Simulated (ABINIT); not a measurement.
# PbSe (Clausthalite): G0W0 with ABINIT, start to end, part 2 of 3

How does a plane-wave GW calculation on PbSe (Clausthalite) run from the first input to the gap?

ABINIT 10.8.3; PBE and many-body steps on it, plane waves. Known limits of the many-body steps: not at the basis limit; screening runs away on this mesh; bands may be inverted; screening head approximate; coarse k mesh.

So far. Step 2 (Ground state): The gap is direct, at (0.500, 0.000, 0.000).

## Step 3: Bands along the symmetry lines

Level of this step: DFT, PBE with spin-orbit coupling, plane waves, norm-conserving pseudopotentials (ABINIT).

The cheap functional maps the bands first; the places of the edges decide which points the dearer methods must see.

Input file run.abi:

```
acell 3*1.0 Angstrom
rprim 
  -0.000000000000 3.060650000000 3.060650000000
  3.060650000000 0.000000000000 3.060650000000
  3.060650000000 3.060650000000 -0.000000000000
ntypat 2
znucl 82 34
natom 2
typat 1 2
xred 
  0.000000000000 0.000000000000 0.000000000000
  0.500000000000 0.500000000000 0.500000000000
pp_dirpath "pseudos"
pseudos "Pb.upf, Se.upf"
ecut 48
nspinor 2
iscf -2
irdden 1
kptopt 0
nkpt 26
kpt 
  0.00000000 0.00000000 0.00000000
  0.12500000 0.00000000 0.12500000
  0.25000000 0.00000000 0.25000000
  0.37500000 0.00000000 0.37500000
  0.50000000 0.00000000 0.50000000
  0.53125000 0.06250000 0.53125000
  0.56250000 0.12500000 0.56250000
  0.59375000 0.18750000 0.59375000
  0.62500000 0.25000000 0.62500000
  0.37500000 0.37500000 0.75000000
  0.28125000 0.28125000 0.56250000
  0.18750000 0.18750000 0.37500000
  0.09375000 0.09375000 0.18750000
  0.00000000 0.00000000 0.00000000
  0.12500000 0.12500000 0.12500000
  0.25000000 0.25000000 0.25000000
  0.37500000 0.37500000 0.37500000
  0.50000000 0.50000000 0.50000000
  0.50000000 0.43750000 0.56250000
  0.50000000 0.37500000 0.62500000
  0.50000000 0.31250000 0.68750000
  0.50000000 0.25000000 0.75000000
  0.50000000 0.18750000 0.68750000
  0.50000000 0.12500000 0.62500000
  0.50000000 0.06250000 0.56250000
  0.50000000 0.00000000 0.50000000
istwfk *1
nband 62
nbdbuf 6
tolwfr 1e-08
nstep 40
prtwf 0
prtvol 0
indata_prefix "in"
outdata_prefix "out"
tmpdata_prefix "tmp"
```

Command:

```bash
$ OMP_NUM_THREADS=1 mpirun -n 4 abinit run.abi > log
```

Numbers of over 12 decimals in the logs are rounded to 6 here.

The log of the run:

```text
.Version 10.8.3 of ABINIT. v10.8.2 released Aug 2026.

 Symmetries : space group Fm -3 m (#225); Bravais cF (face-center cubic)
[... echo of the input left out ...]
== DATASET  1 ==================================================================
-   mpi_nproc: 4, omp_nthreads: 1 (-1 if OMP is not activated)

--- !DatasetInfo
iteration_state: {dtset: 1, }
dimensions: {natom: 2, nkpt: 26, mband: 62, nsppol: 1, nspinor: 2, nspden: 1, mpw: 6183, }
cutoff_energies: {ecut:  48.0, pawecutdg:  -1.0, }
electrons: {nelect:   4.60000000E+01, charge:   0.00000000E+00, occopt:   1.00000000E+00, tsmear:   1.00000000E-02, }

 Real(R)+Recip(G) space primitive vectors, cartesian coordinates (Bohr,Bohr^-1):
 R(1)=  0.0000000  5.7837903  5.7837903  G(1)= -0.0864485  0.0864485  0.0864485
 R(2)=  5.7837903  0.0000000  5.7837903  G(2)=  0.0864485 -0.0864485  0.0864485
 R(3)=  5.7837903  5.7837903  0.0000000  G(3)=  0.0864485  0.0864485 -0.0864485
 Unit cell volume ucvol=  3.8696136E+02 bohr^3
 Angles (23,13,12)=  6.00000000E+01  6.00000000E+01  6.00000000E+01 degrees

 getcut: wavevector=  0.0000  0.0000  0.0000  ngfft=  54  54  54
         ecut(hartree)=     48.000   => boxcut(ratio)=   2.11753

--- Pseudopotential description ------------------------------------------------
- Pb Generated using ONCVPSP code by D. R. Hamann
- 82.00000  22.00000  180507                  znucl, zion, pspdat
12 -101130 2 -1 1782                          pspcod,pspxc,lmax,lloc,mmax
     nproj     2     4     4     0
     spin-orbit psp
        nprojso     4     4     0
  pspatm : epsatm=   27.18792780
         --- l  ekb(1:nproj) -->
             0    2.117089   16.591505
             1    7.409904    1.294736    0.011676    0.003946
             2    3.444475    0.437989    0.001358    0.000148
  spin-orbit 1    1.483409   -0.533195    0.099372   -0.022495
  spin-orbit 2    0.179886   -0.057429    0.015711   -0.000831
 pspatm: atomic psp has been read  and splines computed

- Se Generated using ONCVPSP code by D. R. Hamann
- 34.00000  24.00000  180506                  znucl, zion, pspdat
12 -101130 2 -1 1214                          pspcod,pspxc,lmax,lloc,mmax
     nproj     2     2     2     0
     spin-orbit psp
        nprojso     4     3     0
  pspatm : epsatm=   25.40007005
         --- l  ekb(1:nproj) -->
             0   -2.824384    3.559754
             1   -7.178139   -2.429724
[...]
spin-orbit 1    0.229742    0.110085   -0.000668   -0.000080
  spin-orbit 2    0.019957    0.015212   -0.000061
 pspatm: atomic psp has been read  and splines computed

--------------------------------------------------------------------------------

================================================================================
 prteigrs : about to open file out_EIG
 Non-SCF case, kpt    1 (  0.00000  0.00000  0.00000), residuals and eigenvalues=
[...]
5.7328E-01  5.7328E-01
 Non-SCF case, kpt    2 (  0.12500  0.00000  0.12500), residuals and eigenvalues=
[...]
6.0232E-01  6.0253E-01
 Non-SCF case, kpt    3 (  0.25000  0.00000  0.25000), residuals and eigenvalues=
[...]
6.2588E-01  6.2588E-01
[...]
Non-SCF case, kpt   25 (  0.50000  0.06250  0.56250), residuals and eigenvalues=
[...]
7.2961E-01  7.3090E-01
 Non-SCF case, kpt   26 (  0.50000  0.00000  0.50000), residuals and eigenvalues=
[...]
7.3000E-01  7.3287E-01

--- !ResultsGS
iteration_state: {dtset: 1, }
comment   : Summary of ground state results
lattice_vectors:
- [ -0.0000000,   5.7837903,   5.7837903, ]
- [  5.7837903,   0.0000000,   5.7837903, ]
- [  5.7837903,   5.7837903,  -0.0000000, ]
lattice_lengths: [   8.17951,    8.17951,    8.17951, ]
lattice_angles: [ 60.000,  60.000,  60.000, ] # degrees, (23, 13, 12)
lattice_volume:   3.8696136E+02
convergence: {deltae:  0.000E+00, res2:  0.000E+00, residm:  9.987E-09, diffor:  0.000E+00, }
etotal    :  -5.48253043E+02
entropy   :   0.00000000E+00
fermie    :   2.56966165E-01
cartesian_stress_tensor: null
pressure_GPa: null
xred      :
- [  0.0000E+00,   0.0000E+00,   0.0000E+00, Pb]
- [  5.0000E-01,   5.0000E-01,   5.0000E-01, Se]
cartesian_forces: null
force_length_stats: {min: null, max: null, mean: null, }

 Integrated electronic density in atomic spheres:
 ------------------------------------------------
 Atom  Sphere_radius  Integrated_density
[...]
================================================================================

 ----iterations are completed or convergence reached----

 Mean square residual over all n,k,spin=   45.779E-10; max=  99.874E-10
 reduced coordinates (array xred) for    2 atoms
       0.000000000000      0.000000000000      0.000000000000
       0.500000000000      0.500000000000      0.500000000000

 cartesian coordinates (angstrom) at end:
    1      0.000000     0.000000     0.000000
    2      3.060650     3.060650     3.060650
 length scales=  1.889726125908  1.889726125908  1.889726125908 bohr
              =  1.000000000000  1.000000000000  1.000000000000 angstroms
 prteigrs : about to open file out_EIG
 Eigenvalues (hartree) for nkpt=  26  k points:
 kpt#   1, nband= 62, wtk=  1.00000, kpt=  0.0000  0.0000  0.0000 (reduced coord)
[...]
kpt#   2, nband= 62, wtk=  1.00000, kpt=  0.1250  0.0000  0.1250 (reduced coord)
[...]
kpt#   3, nband= 62, wtk=  1.00000, kpt=  0.2500  0.0000  0.2500 (reduced coord)
[...]
kpt#  25, nband= 62, wtk=  1.00000, kpt=  0.5000  0.0625  0.5625 (reduced coord)
[...]
0.68579    0.68579    0.71030    0.71031    0.72961    0.73090
 kpt#  26, nband= 62, wtk=  1.00000, kpt=  0.5000  0.0000  0.5000 (reduced coord)
[...]
0.07740    0.07740    0.13280    0.13280    0.15060    0.15060    0.40066    0.40066
   0.43035    0.43035    0.48913    0.48913    0.49165    0.49165    0.68049    0.68049
   0.69276    0.69276    0.72906    0.72925    0.73000    0.73287

== END DATASET(S) ==============================================================
================================================================================

 -outvars: echo values of variables after computation  --------
            nband          62
             nkpt          26
          spgroup         225
 [... the other variables as echoed above ...]

 Calculation completed.
```

Elapsed: 6.5 min, on 4 MPI ranks of Intel Xeon Platinum 8259CL at 2.50GHz (Skylake/Cascade Lake), shared host; peak memory 0.67 GiB; 26 min of CPU time.

This step gave:

| Quantity | Value |
| --- | --- |
| gap | 0.1720 eV |
| k of the valence top | 0.5, 0.5, 0.5 |
| k of the conduction bottom | 0.5, 0.5, 0.5 |
| least direct gap | 0.1720 eV |

The gap is 0.172 eV, as in the run before at this level.

Electronic bands along the path, in eV, zero at the top of the highest filled band:

| point | band 43 | band 44 | band 45 | band 46 | band 47 | band 48 | band 49 | band 50 |
| --- | --- | --- | --- | --- | --- | --- | --- | --- |
| Γ | -1.59 | -1.59 | -1.59 | -1.59 | 3.25 | 3.25 | 5.61 | 5.61 |
| halfway | -2.28 | -2.28 | -1.52 | -1.52 | 2.30 | 2.30 | 4.42 | 4.42 |
| X | -3.38 | -3.38 | -2.89 | -2.89 | 3.91 | 3.91 | 4.72 | 4.72 |
| halfway | -3.19 | -3.19 | -2.70 | -2.70 | 3.92 | 3.92 | 4.58 | 4.58 |
| U | -2.73 | -2.73 | -2.17 | -2.17 | 3.15 | 3.15 | 4.28 | 4.28 |
| jump to K | -2.73 | -2.73 | -2.17 | -2.17 | 3.15 | 3.15 | 4.28 | 4.28 |
| halfway | -1.29 | -1.29 | -0.29 | -0.29 | 0.98 | 0.98 | 2.52 | 2.52 |
| Γ | -1.59 | -1.59 | -1.59 | -1.59 | 3.25 | 3.25 | 5.61 | 5.61 |
| halfway | -1.46 | -1.46 | -0.88 | -0.88 | 1.64 | 1.64 | 3.04 | 3.04 |
| L | -1.27 | -1.27 | 0.00 | 0.00 | 0.17 | 0.17 | 1.57 | 1.57 |
| halfway | -2.76 | -2.76 | -0.70 | -0.70 | 1.35 | 1.35 | 3.49 | 3.49 |
| W | -4.02 | -4.02 | -0.68 | -0.68 | 1.86 | 1.86 | 5.00 | 5.00 |
| halfway | -3.49 | -3.49 | -2.10 | -2.10 | 3.59 | 3.59 | 4.38 | 4.38 |
| X | -3.38 | -3.38 | -2.89 | -2.89 | 3.91 | 3.91 | 4.72 | 4.72 |

## Step 4: Empty states on the mesh, 4×4×4 mesh, 112 bands

The sums over transitions need many empty states on a uniform mesh; this step solves for them.

Input file run.abi:

```
acell 3*1.0 Angstrom
rprim 
  -0.000000000000 3.060650000000 3.060650000000
  3.060650000000 0.000000000000 3.060650000000
  3.060650000000 3.060650000000 -0.000000000000
ntypat 2
znucl 82 34
natom 2
typat 1 2
xred 
  0.000000000000 0.000000000000 0.000000000000
  0.500000000000 0.500000000000 0.500000000000
pp_dirpath "pseudos"
pseudos "Pb.upf, Se.upf"
ecut 48
nspinor 2
ngkpt 4 4 4
nshiftk 1
shiftk 0 0 0
kptopt 1
chksymbreak 0
iscf -2
irdden 1
istwfk *1
nband 112
nbdbuf 10
tolwfr 1e-09
nstep 60
prtvol 0
indata_prefix "in"
outdata_prefix "out"
tmpdata_prefix "tmp"
```

The log of the run:

```text
.Version 10.8.3 of ABINIT. v10.8.2 released Aug 2026.

 Symmetries : space group Fm -3 m (#225); Bravais cF (face-center cubic)
[... echo of the input left out ...]
== DATASET  1 ==================================================================
-   mpi_nproc: 4, omp_nthreads: 1 (-1 if OMP is not activated)

--- !DatasetInfo
iteration_state: {dtset: 1, }
dimensions: {natom: 2, nkpt: 8, mband: 112, nsppol: 1, nspinor: 2, nspden: 1, mpw: 6183, }
cutoff_energies: {ecut:  48.0, pawecutdg:  -1.0, }
electrons: {nelect:   4.60000000E+01, charge:   0.00000000E+00, occopt:   1.00000000E+00, tsmear:   1.00000000E-02, }

 Real(R)+Recip(G) space primitive vectors, cartesian coordinates (Bohr,Bohr^-1):
 R(1)=  0.0000000  5.7837903  5.7837903  G(1)= -0.0864485  0.0864485  0.0864485
 R(2)=  5.7837903  0.0000000  5.7837903  G(2)=  0.0864485 -0.0864485  0.0864485
 R(3)=  5.7837903  5.7837903  0.0000000  G(3)=  0.0864485  0.0864485 -0.0864485
 Unit cell volume ucvol=  3.8696136E+02 bohr^3
 Angles (23,13,12)=  6.00000000E+01  6.00000000E+01  6.00000000E+01 degrees

 getcut: wavevector=  0.0000  0.0000  0.0000  ngfft=  54  54  54
         ecut(hartree)=     48.000   => boxcut(ratio)=   2.11753

--- Pseudopotential description ------------------------------------------------
- Pb Generated using ONCVPSP code by D. R. Hamann
- 82.00000  22.00000  180507                  znucl, zion, pspdat
12 -101130 2 -1 1782                          pspcod,pspxc,lmax,lloc,mmax
     nproj     2     4     4     0
     spin-orbit psp
        nprojso     4     4     0
  pspatm : epsatm=   27.18792780
         --- l  ekb(1:nproj) -->
             0    2.117089   16.591505
             1    7.409904    1.294736    0.011676    0.003946
             2    3.444475    0.437989    0.001358    0.000148
  spin-orbit 1    1.483409   -0.533195    0.099372   -0.022495
  spin-orbit 2    0.179886   -0.057429    0.015711   -0.000831
 pspatm: atomic psp has been read  and splines computed

- Se Generated using ONCVPSP code by D. R. Hamann
- 34.00000  24.00000  180506                  znucl, zion, pspdat
12 -101130 2 -1 1214                          pspcod,pspxc,lmax,lloc,mmax
     nproj     2     2     2     0
     spin-orbit psp
        nprojso     4     3     0
  pspatm : epsatm=   25.40007005
         --- l  ekb(1:nproj) -->
             0   -2.824384    3.559754
             1   -7.178139   -2.429724
[...]
spin-orbit 1    0.229742    0.110085   -0.000668   -0.000080
  spin-orbit 2    0.019957    0.015212   -0.000061
 pspatm: atomic psp has been read  and splines computed

--------------------------------------------------------------------------------

================================================================================
 prteigrs : about to open file out_EIG
 Non-SCF case, kpt    1 (  0.00000  0.00000  0.00000), residuals and eigenvalues=
  3.23E-10  5.41E-10  1.42E-10  6.03E-10  2.95E-10  8.00E-10  3.77E-10  4.57E-10
  4.18E-10  9.48E-10  2.44E-10  9.29E-10  2.41E-10  3.17E-10  6.93E-10  8.73E-10
  3.96E-10  7.42E-10  4.80E-10  5.38E-10  4.74E-10  6.59E-10  2.58E-10  9.27E-10
[...]
-7.3713E+00 -7.3713E+00 -5.2937E+00 -5.2937E+00 -5.0779E+00 -5.0779E+00
 -5.0779E+00 -5.0779E+00 -4.8503E+00 -4.8503E+00 -3.3228E+00 -3.3228E+00
 -2.5022E+00 -2.5022E+00 -2.5022E+00 -2.5022E+00 -1.4998E+00 -1.4998E+00
[...]
1.3150E+00  1.3150E+00  1.4064E+00  1.4064E+00  1.4064E+00  1.4064E+00
  1.4064E+00  1.4064E+00  1.4564E+00  1.4564E+00  1.4857E+00  1.4857E+00
  1.4857E+00  1.4857E+00  1.5436E+00  1.5459E+00
 prteigrs : prtvol=0 or 1, do not print more k-points.

--- !ResultsGS
iteration_state: {dtset: 1, }
comment   : Summary of ground state results
lattice_vectors:
- [ -0.0000000,   5.7837903,   5.7837903, ]
- [  5.7837903,   0.0000000,   5.7837903, ]
- [  5.7837903,   5.7837903,  -0.0000000, ]
lattice_lengths: [   8.17951,    8.17951,    8.17951, ]
lattice_angles: [ 60.000,  60.000,  60.000, ] # degrees, (23, 13, 12)
lattice_volume:   3.8696136E+02
convergence: {deltae:  0.000E+00, res2:  0.000E+00, residm:  9.972E-10, diffor:  0.000E+00, }
etotal    :  -5.48253043E+02
entropy   :   0.00000000E+00
fermie    :   2.56966165E-01
cartesian_stress_tensor: null
pressure_GPa: null
xred      :
- [  0.0000E+00,   0.0000E+00,   0.0000E+00, Pb]
- [  5.0000E-01,   5.0000E-01,   5.0000E-01, Se]
cartesian_forces: null
force_length_stats: {min: null, max: null, mean: null, }

 Integrated electronic density in atomic spheres:
 ------------------------------------------------
 Atom  Sphere_radius  Integrated_density
[...]
================================================================================

 ----iterations are completed or convergence reached----

 Mean square residual over all n,k,spin=   45.768E-11; max=  99.724E-11
 reduced coordinates (array xred) for    2 atoms
       0.000000000000      0.000000000000      0.000000000000
       0.500000000000      0.500000000000      0.500000000000

 cartesian coordinates (angstrom) at end:
    1      0.000000     0.000000     0.000000
    2      3.060650     3.060650     3.060650
 length scales=  1.889726125908  1.889726125908  1.889726125908 bohr
              =  1.000000000000  1.000000000000  1.000000000000 angstroms
 prteigrs : about to open file out_EIG
 Eigenvalues (hartree) for nkpt=   8  k points:
 kpt#   1, nband=112, wtk=  0.01563, kpt=  0.0000  0.0000  0.0000 (reduced coord)
[...]
1.31504    1.31504    1.40640    1.40640    1.40640    1.40640    1.40640    1.40640
   1.45639    1.45639    1.48568    1.48568    1.48569    1.48573    1.54360    1.54592
 prteigrs : prtvol=0 or 1, do not print more k-points.

== END DATASET(S) ==============================================================
================================================================================

 -outvars: echo values of variables after computation  --------
            nband         112
             nkpt           8
          spgroup         225
 [... the other variables as echoed above ...]

 Calculation completed.
```

The job ended after 4.8 min (4 MPI ranks; peak memory 0.57 GiB; 19 min of CPU time).

Numbers from this step:

* gap: 0.1717 eV
* k of the valence top: 0.5, 0, 0
* k of the conduction bottom: 0.5, 0, 0
* least direct gap: 0.1717 eV
* k points computed: 8
* lowest point of the top converged band, above the valence top: 28.96 eV

On this mesh the gap is 0.172 eV.

## Step 5: Screening, 4×4×4 mesh, 102 bands, screening to 98 eV

The RPA dielectric matrix is built and inverted for each q.

This step: RPA screening on PBE with spin-orbit coupling, plane waves, norm-conserving pseudopotentials.

Edit run.abi of step 4 so:

```diff
@@ -21,10 +21,11 @@
 chksymbreak 0
-iscf -2
-irdden 1
 istwfk *1
-nband 112
-nbdbuf 10
-tolwfr 1e-09
-nstep 60
-prtvol 0
+occopt 1
+irdwfk 1
+optdriver 3
+nband 102
+ecuteps 3.6
+inclvkb 0
+awtr 1
+symchi 1
 indata_prefix "in"
```

The log of the run:

```text
.Version 10.8.3 of ABINIT. v10.8.2 released Aug 2026.

 Symmetries : space group Fm -3 m (#225); Bravais cF (face-center cubic)
[... echo of the input left out ...]
== DATASET  1 ==================================================================
-   mpi_nproc: 4, omp_nthreads: 1 (-1 if OMP is not activated)

--- !DatasetInfo
iteration_state: {dtset: 1, }
dimensions: {natom: 2, nkpt: 8, mband: 102, nsppol: 1, nspinor: 2, nspden: 1, mpw: 6183, }
cutoff_energies: {ecut:  48.0, pawecutdg:  -1.0, }
electrons: {nelect:   4.60000000E+01, charge:   0.00000000E+00, occopt:   1.00000000E+00, tsmear:   1.00000000E-02, }

 SCREENING: Calculation of the susceptibility and dielectric matrices

 Based on a program developped by R.W. Godby, V. Olevano, G. Onida, and L. Reining.
 Incorporated in ABINIT by V. Olevano, G.-M. Rignanese, and M. Torrent.
.Using double precision arithmetic ; gwpc =  8

[... cell and pseudopotentials left out ...]
--------------------------------------------------------------------------------

 ==== K-mesh for the wavefunctions ====
 Number of points in the irreducible wedge :     8
[... list of points left out ...]
 Together with 48 symmetry operations and time-reversal symmetry
 yields    64 points in the full Brillouin Zone.

 ==== Q-mesh for the screening function ====
 Number of points in the irreducible wedge :     8
[... list of points left out ...]
 Together with 48 symmetry operations and time-reversal symmetry
 yields    64 points in the full Brillouin Zone.

 setmesh: FFT mesh size selected  =    36x   36x   36
          total number of points  =        46656

 vcoul_init : cutoff-mode = AUXILIARY_FUNCTION
 q-points for optical limit:   1
     1)      0.000010    0.000020    0.000030

- screening: taking advantage of time-reversal symmetry
- Maximum band index for partially occupied states nbvw = 46
- Remaining bands to be divided among processors   nbcw = 56
- Number of bands treated by each node ~14

 Number of electrons calculated from density =   46.0000; Expected =   46.0000
 average of density, n =  0.118875
 r_s =    1.2617
 omega_plasma =   33.2584 [eV]

 calculating chi0 at frequencies [eV] :
  1    0.000000E+00    0.000000E+00
  2    0.000000E+00    3.325835E+01

--------------------------------------------------------------------------------
  q-point number  1        q = ( 0.000000, 0.000000, 0.000000) [r.l.u.]
--------------------------------------------------------------------------------
[... chi0 elements left out ...]
 For q-point:  0.000010 0.000020 0.000030
  dielectric constant =   1.35682E+03
  dielectric constant without local fields =   1.44233E+03

  Average fulfillment of the sum rule on Im[epsilon] for q-point    1 :     25.02  [%]
[... wings left out ...]
  q-point number  2        q = ( 0.250000, 0.000000, 0.000000) [r.l.u.]
--------------------------------------------------------------------------------
[... chi0 elements left out ...]
  Average fulfillment of the sum rule on Im[epsilon] for q-point    2 :     38.80  [%]

 [... 6 further q-points ...]
```

Wall time 9.3 min (4 MPI ranks); peak memory 3.5 GiB; 37 min of CPU time.

Numbers from this step:

```yaml
eps_infinity_with_local_fields_on_this_mesh_along_the_program_s_q_direction: 1357
the_same_without_local_fields: 1442
plasma_frequency: 33.26 eV
plane_waves_in_the_screening_matrix: 137
```

Local fields lower ε∞ by 6 %. The value itself is an artefact of the mesh, where one narrow direct gap carries too much weight.

(Part 2 of 3 ends here.)

[Paths, hosts, dates, memory and timing lines, banners, echoed tables and standing remarks are left out of the program output.]

[Logs are printed without paths, hosts, clocks, repeated set-up lines and the standing remarks that a program may print on its own settings, such as how far it seeks lower states.]

[Runs of the session that timed out or met a known fault of the program may be left out.]

[Hosts, paths, dates, database ids (printed as entryN), source tags and the programs' standing remarks are cut or masked in the printed files.]

[G0W0 gaps are taken among the corrected bands and points alone; a level outside them can change the order at an edge.]

[Where the unnamed code stands beside ABINIT at settings called matched, ABINIT's density can come from a denser mesh and the files from another edition; pairs whose starting gaps differed by over 0.03 eV were left out, so agreement reads better than it is.]
